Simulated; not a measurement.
# Cl_As in BAs (F-43m), charge +2, part 2 of 2

One charge state (+2) of a substitutional impurity in BAs (F-43m), run in a cell of 64 host atoms with 1 As taken out and 1 Cl put in.

Plane-wave PAW DFT, PBE; relaxation and single points of a defect supercell at fixed charge in a uniform background.

So far: The structure; Relaxing the atoms, PBE.

## (3) Single point

Level of this step: plane-wave PAW DFT, PBE; single point of a charged defect supercell on the structure relaxed with PBE; PAW set soft_1.

Defect states can disperse in a cell of this size, so the energy is taken again at a 2×2×2 shifted mesh, on the relaxed structure. This run also reports how far each state near the gap is spread, and the spin density at the nuclei.

The sampling is now a 2×2×2 shifted mesh.

Contents of qp2_M2.point/input.yaml:

```yaml
crystal:
  checkpoint: "../qp2_M2.relax_smeared.run"
  host: checkpoint
total_charge: 2
basis:
  ecutwfc: 420
  xc_grid: 2
hamiltonian:
  xc: pbe
  pseudopotentials: { kind: paw, paw: { folder: soft_1 } }
kpoints:
  mp_grid: { grid: [2, 2, 2], shift: [0.5, 0.5, 0.5] }
magnetization:
  spin_polarized: true
  initial_magnetization: 2
  spin_locking: { lock_magnetization: hard }
scf:
  occupations: { method: fermi_dirac, width: 0.01 }
  max_iter: 80
output:
  forces: true
  eigenvalues: true
  charged_corrections:
    epsilon: 9.86
    static_epsilon: 9.94
    defect_position: [0.375, 0.375, 0.375]
  eigenstates: { localisation: true }
  populations: true
  efg: {}
  band_densities: [{ bands: [v1, v1] }, { bands: [c1, c1] }]
  write_density: true
  write_potential: true
  volumetric_format: npy
checkpoint:
  read: "../qp2_M2.relax_smeared.run"
  write: "../qp2_M2.point.run"
  compress: false
  write_wavefunctions: false
  write_every: 100000
```

On the command line:

```bash
> dft run input.yaml --threads 4 --pin off --max-ram 7536MiB --backend cpu --events-out ev --progress --plain --runs-dir out
```

Numbers of over 12 decimals in the logs are rounded to 6 here.

The log of the run:

```text
[...]
Warning: the atoms were moved onto the symmetric positions of the space group found under crystal.symmetry.tolerance 1.0e-5 (fractional; [...]
Warning: checkpoint.read: the run can stay near the saved state's solution: 60 site(s) moved relative to the saved geometry (max |Δs| = 7.863e-6 fractional); [...]
crystal.checkpoint: the structure is that of <dir>, a `relax` run, at its step 16: its result, under pbe at a charge of 2 e; 64 atoms read, 0 with a starting moment; crystal.structure_sha256 for this input is
[...]
Crystal: 64 atoms, lattice volume = 889.892 Å³
Basis set: ecut = 420 eV, 17365 PW (Γ), exchange–correlation on 144×144×144 points (8 copies of the dense FFT grid, shifted against one another)
Bands: 348, of which v1, the nominal top of the filled ones, is band 283 counted from 1 (282 counted from 0)
Symmetry: 2 space group operations
[...]
k-points: 3 of 8 (time reversal used)
[...]
Starting moments: Σ|m| = 2 μB on 64 of 64 sites; this step starts from the density that it was given
[...]
iter 1 solved again at ethr=1.52e-5 eV; its pass at ethr=3.10e-3 eV (dr2=8.60e-2 eV) is discarded
SCF iter   1: F=—  HF=-156627.668385 eV  |F-HF|=—  |Δ(HF+E_count)|=         —  Δρ=1.53e-3 (↑1.43e-3 ↓1.53e-3)  dr2=8.67e-2  dr2_m=2.49e-3  M=2.000 μB ∫|m|=2.047 μB  β_m=0.30  ethr=1.52e-5  ⟨swp⟩=4.0  Hψ=12016  notcnv=0
[...]
spin=Collinear: Kerker preconditioning applied to the charge; magnetization (m = ρ↑ − ρ↓) channel mixes plain (no charge-response kernel on spin).
SCF iter   2: F=—  HF=-156627.661262 eV  |F-HF|=—  |Δ(HF+E_count)|=   7.12e-3  Δρ=1.19e-3 (↑1.10e-3 ↓1.19e-3)  dr2=5.40e-2  dr2_m=1.49e-3  M=2.000 μB ∫|m|=2.045 μB  β_m=0.65  ethr=1.52e-5  ⟨swp⟩=1.5  Hψ=2094  notcnv=0
[...]
SCF iter  10: F=-156627.652685 eV  HF=-156627.652685 eV  |F-HF|=9.30e-8  |Δ(HF+E_count)|=   1.58e-8  Δρ=6.23e-7 (↑6.23e-7 ↓6.12e-7)  dr2=5.67e-8  dr2_m=1.47e-10  M=2.000 μB ∫|m|=2.042 μB  ethr=1.77e-11  ⟨swp⟩=8.0  Hψ=11179  notcnv=0
SCF 1 converged in 10 iterations: F = -156627.652685 eV  dr2 = 5.67e-8
[...]
SCF converged after 10 iterations
Stability checked in part: among states of this total moment the steps that led to this state did not find it unstable. No probe was made; neither looks for a lower state of another moment (fixed_total_moment; see scf.lower_state_search)
Magnetization: 2.0000 μB (284.0000 up, 282.0000 down)
Absolute magnetization: 2.0421 μB (∫|ρ↑−ρ↓|, with the PAW one-centre terms)
[...]
Per-site moments (μB) at R_I (Å): [(0.010776, 0.855411), (0.015955, 0.854229), (0.017342, 0.853923), [... 61 left out ...]
Free energy (F): -156627.652685 eV
[...]
Internal energy: -156627.647857 eV  (E = F + TS)
E sigma→0 (E₀):  -156627.650271 eV
Entropy (-TS):   -0.004829 eV (-0.075 meV/atom)
Fermi energy:    10.276438 (↑ 10.958893, ↓ 9.735710) eV
[...]
--- Forces (eV/Å), atoms counted from 1 ---
  atom   1  B      0.05472994    -0.11459305    -0.04324724
  atom   2  B      0.04460160    -0.09362787    -0.05319797
  [... 2 atoms left out ...]
  atom   5  As    -0.05023831     0.06523923     0.05222505
  atom   6  As    -0.12385080     0.04975824     0.05579452
  atom   7  As    -0.11903634     0.01293450     0.13727431
  atom   8  Cl     0.03202936    -0.03202936     0.28163022
  [... 3 atoms left out ...]
  atom  12  B      0.17359566    -0.17359566    -0.16603264
  [... 2 atoms left out ...]
  atom  15  As    -0.06523923     0.05023831     0.05222505
  [... 3 atoms left out ...]
  atom  19  B      0.18271508     0.05540721     0.05526382
  [... 14 atoms left out ...]
  atom  34  B     -0.15974017     0.15974017    -0.24584731
  [... 11 atoms left out ...]
  atom  46  As    -0.04975824     0.12385080     0.05579452
  [... 10 atoms left out ...]
  atom  57  B     -0.05540721    -0.18271508     0.05526382
  [... 7 atoms left out ...]
  max |Σ_I F_I| component: 8.54e-5 eV/Å
--- PAW observables at the nuclei: V_zz in 10²¹ V/m², potentials from the cell's mean, atoms counted from 1 ---
  [... 8 lines on atoms farther from the defect left out ...]
  atom   5  As V_zz =    +1.347305   η = 0.3197   by run symmetry: allowed
            electrostatic potential = -4515.818072 V   contact ρ = 241341.861553 e/Å³   contact ρ_s (e/Å³): all electrons -0.183139, valence -0.179715
  atom   6  As V_zz =    +2.816675   η = 0.5319   by run symmetry: allowed
[...]
atom   7  As V_zz =    +1.468525   η = 0.8986   by run symmetry: allowed
[...]
atom   8  Cl V_zz =   +16.753743   η = 0.7622   by run symmetry: allowed
[...]
atom  12  B  V_zz =    +2.096064   η = 0.0103   by run symmetry: allowed
[...]
atom  15  As V_zz =    +1.347305   η = 0.3197   by run symmetry: allowed
[...]
atom  19  B  V_zz =    +2.161736   η = 0.0882   by run symmetry: allowed
[...]
atom  34  B  V_zz =    +1.959445   η = 0.0546   by run symmetry: allowed
[...]
atom  46  As V_zz =    +2.816675   η = 0.5319   by run symmetry: allowed
[...]
atom  57  B  V_zz =    +2.161736   η = 0.0882   by run symmetry: allowed
[...]
--- Charged-cell corrections in eV (Makov–Payne, q = +2.000 e, ε = 9.860 of the electrons, 9.940 with the ions) ---
[...]
E_corr1          = +0.861584  (monopole, q²α_M/2εL)
  F Makov-Payne    = n/a  (the rows are of the electrons' constant alone; dft place-levels tells what screens the charge)
[...]
--- Band table (eV; the first three rows and the last of 6) ---
[...]
[... further k-points left out ...]
--- Löwdin populations: 64 sites ---
  site symbol       q [e]    m [muB]
     0      B      3.5631     0.0172
     1      B      3.5678     0.0279
  [... 2 atoms left out ...]
     4     As     14.3229    -0.0034
     5     As     14.3437     0.0115
     6     As     14.3228    -0.0027
     7     Cl      6.7373     0.0405
  [... 3 atoms left out ...]
    11      B      3.4431     0.3415
  [... 2 atoms left out ...]
    14     As     14.3229    -0.0034
  [... 3 atoms left out ...]
    18      B      3.4158     0.0621
  [... 14 atoms left out ...]
    33      B      3.4519     0.3664
  [... 11 atoms left out ...]
    45     As     14.3437     0.0115
  [... 10 atoms left out ...]
    56      B      3.4158     0.0621
  [... 7 atoms left out ...]
  spilling = 0.002263 (of n_electrons = 566.000000)
--- Band densities, each state counted as filled ---
  window                                       electrons  max residual (eV)  cut levels
  bands: [v1, v1]                    1.000000 + 1.000000             8.5e-5           0
  bands: [c1, c1]                    1.000000 + 1.000000             2.1e-4           0
```

Run time: 3.3 min. Hardware: 4 threads of Arm Neoverse V1, shared host; peak memory 5.7 GiB.

Reading the cycles: dr2 is the Hartree energy of the density residual (eV), the measure of convergence; HF is the Harris–Foulkes estimate of the energy, which meets the free energy F at convergence.

Under PBE at a 2×2×2 shifted mesh the largest force component on this structure is 0.28 eV/Å, so it isn't at rest in these settings.

States next to the filling edge at the first k-point, on the run's own zero (eigenstates.tsv). The participation number counts the atoms that a state is spread over, of 64; bands count from 0.

| spin | band | energy (eV) | occupation | participation | largest share on | share |
| --- | --- | --- | --- | --- | --- | --- |
| down | 276 | 8.661 | 1.00 | 48.8 | B33 | 0.03 |
| down | 277 | 8.714 | 1.00 | 54.5 | B4 | 0.04 |
| down | 278 | 9.030 | 1.00 | 54.0 | B26 | 0.04 |
| down | 279 | 9.088 | 1.00 | 49.5 | B52 | 0.05 |
| down | 280 | 9.153 | 1.00 | 54.1 | B36 | 0.03 |
| down | 281 | 9.714 | 0.89 | 61.2 | B58 | 0.02 |
| down | 282 | 9.856 | 0.00 | 61.6 | B4 | 0.02 |
| down | 283 | 11.191 | 0.00 | 12.7 | B12 | 0.18 |
| down | 284 | 11.781 | 0.00 | 11.3 | B12 | 0.20 |
| down | 285 | 12.014 | 0.00 | 56.4 | B57 | 0.04 |
| down | 286 | 12.086 | 0.00 | 57.4 | B34 | 0.03 |
| up | 278 | 8.999 | 1.00 | 52.8 | B26 | 0.04 |
| up | 279 | 9.045 | 1.00 | 49.4 | B52 | 0.05 |
| up | 280 | 9.111 | 1.00 | 53.9 | B36 | 0.03 |
| up | 281 | 9.679 | 1.00 | 61.1 | B51 | 0.02 |
| up | 282 | 9.793 | 1.00 | 61.3 | B4 | 0.02 |
| up | 283 | 10.723 | 1.00 | 9.4 | B34 | 0.23 |
| up | 284 | 11.276 | 0.00 | 8.3 | B12 | 0.24 |
| up | 285 | 11.976 | 0.00 | 46.2 | B57 | 0.06 |
| up | 286 | 12.033 | 0.00 | 53.7 | B57 | 0.05 |
| up | 287 | 12.068 | 0.00 | 58.1 | B57 | 0.03 |
| up | 288 | 12.222 | 0.00 | 37.7 | B19 | 0.10 |

Löwdin populations of the atoms near the centre, and their excess over far atoms of the same element, which can also hold differences between inequivalent host sites (the log counts sites from 0):

| atom | distance from the centre (Å) | electrons | excess |
| --- | --- | --- | --- |
| Cl8 | 0.31 | 6.737 | - |
| B19 | 2.21 | 3.416 | -0.148 |
| B57 | 2.21 | 3.416 | -0.148 |
| B12 | 2.50 | 3.443 | -0.121 |
| B34 | 2.51 | 3.452 | -0.112 |
| As6 | 3.37 | 14.344 | 0.003 |
| As46 | 3.37 | 14.344 | 0.003 |
| As5 | 3.43 | 14.323 | -0.018 |

The largest moments in the atoms' spheres: B34 0.16, B12 0.15, Cl8 0.03, B19 0.03, B57 0.03, B36 0.02 μB.

Contact couplings A = (2/3) μ0 ge μB gN μN ρs / (2S h), for each element's most abundant magnetic isotope:

| atom | isotope | distance from the centre (Å) | contact spin density (e/Å³) | A (MHz) |
| --- | --- | --- | --- | --- |
| Cl8 | 35Cl | 0.31 | 3.91 | 127.0 |
| As32 | 75As | 6.80 | 0.767 | 43.7 |
| As56 | 75As | 6.80 | 0.767 | 43.7 |
| As48 | 75As | 6.80 | 0.661 | 37.6 |
| B12 | 11B | 2.50 | 0.222 | 23.6 |
| B34 | 11B | 2.51 | 0.216 | 23.0 |
| As7 | 75As | 3.43 | -0.219 | -12.4 |
| As37 | 75As | 3.43 | -0.219 | -12.4 |
| As5 | 75As | 3.43 | -0.183 | -10.4 |
| As15 | 75As | 3.43 | -0.183 | -10.4 |

Spin density in the ac plane at fractional y = 0.375, through the centre, with atoms of As and Cl within 0.45 Å of it.

Ten even steps from '_' (-0.14 × 1e-2 e/Å³) to '@' (3.45 × 1e-2 e/Å³), each cell a mean:
```
______________......__________________..........______
______________......______________________......______
__________________________________________....____..__
________________________..________________________....
______________________....____________________........
......______________________________________________..
......______________________......__________________..
......______________________......____________________
____....______________________________________________
____________......____________________________________
__________..::::....________________..________________
________..::--::..____________________________________
________..::::..____..____________________....________
________......__..==##++..________________....________
________________--%%@@##::________________..__________
________________--%%%%++..__....__________________..__
________________..::::..__..::....________________..__
________________________..::--::..____________________
__....________________..::----::______________________
__....________________........________________________
________________________________....__________________
__________..______________________........____________
________....________________________......____________
____________________________________........__________
```
Columns run along a (9.6 Å), rows up along c (9.6 Å). Atoms in or near the plane, at fractional coordinates: As at (0.13, 0.13), Cl at (0.37, 0.38), As at (0.12, 0.63), As at (0.38, 0.87), As at (0.63, 0.12), As at (0.88, 0.37), As at (0.62, 0.62), As at (0.88, 0.87).

Valence density in the ac plane at fractional y = 0.375, through the centre, with atoms of As and Cl within 0.45 Å of it. It is the smooth field of the valence electrons, not physical close to the nuclei.

Ten steps, logarithmic in the rise over the least value, from '0' (0 e/Å³) to '9' (32 e/Å³), each cell a mean:
```
000000011121110000001112211
000000012564210000001136531
000000014897310000001269952
000000013786210000001258841
000000012332110000001123321
111110011111110000001111111
112221100000001122111000000
125652100000001356311000000
137983100000012499621000000
126873100000001488521000000
112331100000001234211000000
111111000000000111111000000
000000001221100000001112211
000000012333210000001136631
000000013333210000001269952
100000012333210000001258841
000000001232100000001123321
100000000111000000001111111
111221100000001112111000000
124652100000001256321000000
127984100000001489721000000
126873100000001388621000000
112332100000001234211000000
111111100000001111111000000
```
Columns run along a (9.6 Å), rows up along c (9.6 Å). Atoms in or near the plane, at fractional coordinates: As at (0.13, 0.13), Cl at (0.37, 0.38), As at (0.12, 0.63), As at (0.38, 0.87), As at (0.63, 0.12), As at (0.88, 0.37), As at (0.62, 0.62), As at (0.88, 0.87).

Electrostatic potential energy in the ac plane at fractional y = 0.375, through the centre, with atoms of As and Cl within 0.45 Å of it. With pseudopotentials it is smooth inside the atoms' cores, unlike the true potential.

Ten even steps from '0' (-9 eV) to '9' (24 eV), each cell a mean:
```
666666654212456666666531135
566666641242146666665214303
566666631897136666665149931
566666631695146666665138722
666666652110256666665411114
665555655434556655566544455
542114566666665322355666666
512530466666653033125666666
417981366666652299415666666
414860366666652188315666666
531112566666654111135666666
554445666666665433455655556
666666665434566666665531135
566666652000356666665214413
566666640000156666665149931
566666651000256666665138722
566666654112566666665411114
665555665555666655566544455
542113566666665421355666666
512530366666664034125666666
406991256666652199514666666
414861356666652179414666666
531102566666664111035666666
554445566555665543456655556
```
Columns run along a (9.6 Å; values clipped at the 3rd and 97th percentile), rows up along c (9.6 Å). Atoms in or near the plane, at fractional coordinates: As at (0.13, 0.13), Cl at (0.37, 0.38), As at (0.12, 0.63), As at (0.38, 0.87), As at (0.63, 0.12), As at (0.88, 0.37), As at (0.62, 0.62), As at (0.88, 0.87).

From the caveats of place-levels on the PBE run of this state at a 2×2×2 shifted mesh, each cut to its opening words:

- charge +2 (2 μB): it parts from the run at its places by a charge that spreads by about 2.9 Å along one vector (1.7 Å or more is wide), by its potential at epsilon 9.86, taken [...]
- charge +2 (2 μB): the host's ions (past the first shell or, of a walk that freed a part, those that it held) aren't shown at rest: they stand up to 0.049 Å off their sites, 4.32 [...]
- charge +2 (2 μB): its sublattices stand up to 0.0079 Å off the host's, which by the two runs' forces adds about +0.03 eV to its energy against the host's, and moves the band [...]
- charge +2 (2 μB): its moments are held at its close (magnetization.spin_locking), by a field of 0.539 eV a Bohr magneton, and its energy and levels are of the state that this [...]

## (4) What came out

| Item | Value |
| --- | --- |
| charge | +2 |
| total moment | 2.00 μB, locked in the input |
| energy over the lowest state of this charge, uncorrected | 0.95 eV |
| energy gained in the first finished relaxation of this state as set up | 1.53 eV, from the randomly displaced start |
| largest displacement from the ideal sites | 0.42 Å |
| neighbours of Cl8 | B 2.04, B 2.04, B 2.67, B 2.70, As 3.22, As 3.22, As 3.24, As 3.24 Å |
| move of Cl8 off its site | 0.30 Å |
| states at the filling edge | filled in part |

**Reading.** At charge +2 the cell relaxes by 1.53 eV from its start (a figure that depends in part on that start) in its first finished relaxation; after the last one (PBE) atoms stand up to 0.42 Å from the ideal sites. place-levels (PBE) holds charge +2 at 0 μB (lowest) and 2 μB (0.84 eV over the lowest). Another run of this charge, with another spin or start, lies 0.95 eV lower under PBE at a 2×2×2 shifted mesh, so this is not the ground state. The energy fell by 1.527 eV from the randomly displaced start; against the sites as typed, B34 ends farthest off, by 0.42 Å, once the mean shift is taken out. Under PBE at a 2×2×2 shifted mesh, some levels at the filling edge are filled in part, under a smearing of 0.01 eV. Limits: PBE makes the gap too small and tends to spread out bound carriers; force components of up to 0.28 eV/Å remain in a run at the final settings.

[Logs are printed without paths, hosts, clocks, repeated set-up lines and the standing remarks that a program may print on its own settings, such as how far it seeks lower states.]

[Hosts, paths, dates, database ids (printed as entryN), source tags and the programs' standing remarks are cut or masked in the printed files.]

[A defect's name tells the site on which it was built; relaxed atoms can leave that site.]

[For some hosts the program warned that the k-mesh of the response run may be too coarse for force constants and the static dielectric constant; such warnings are not shown here.]
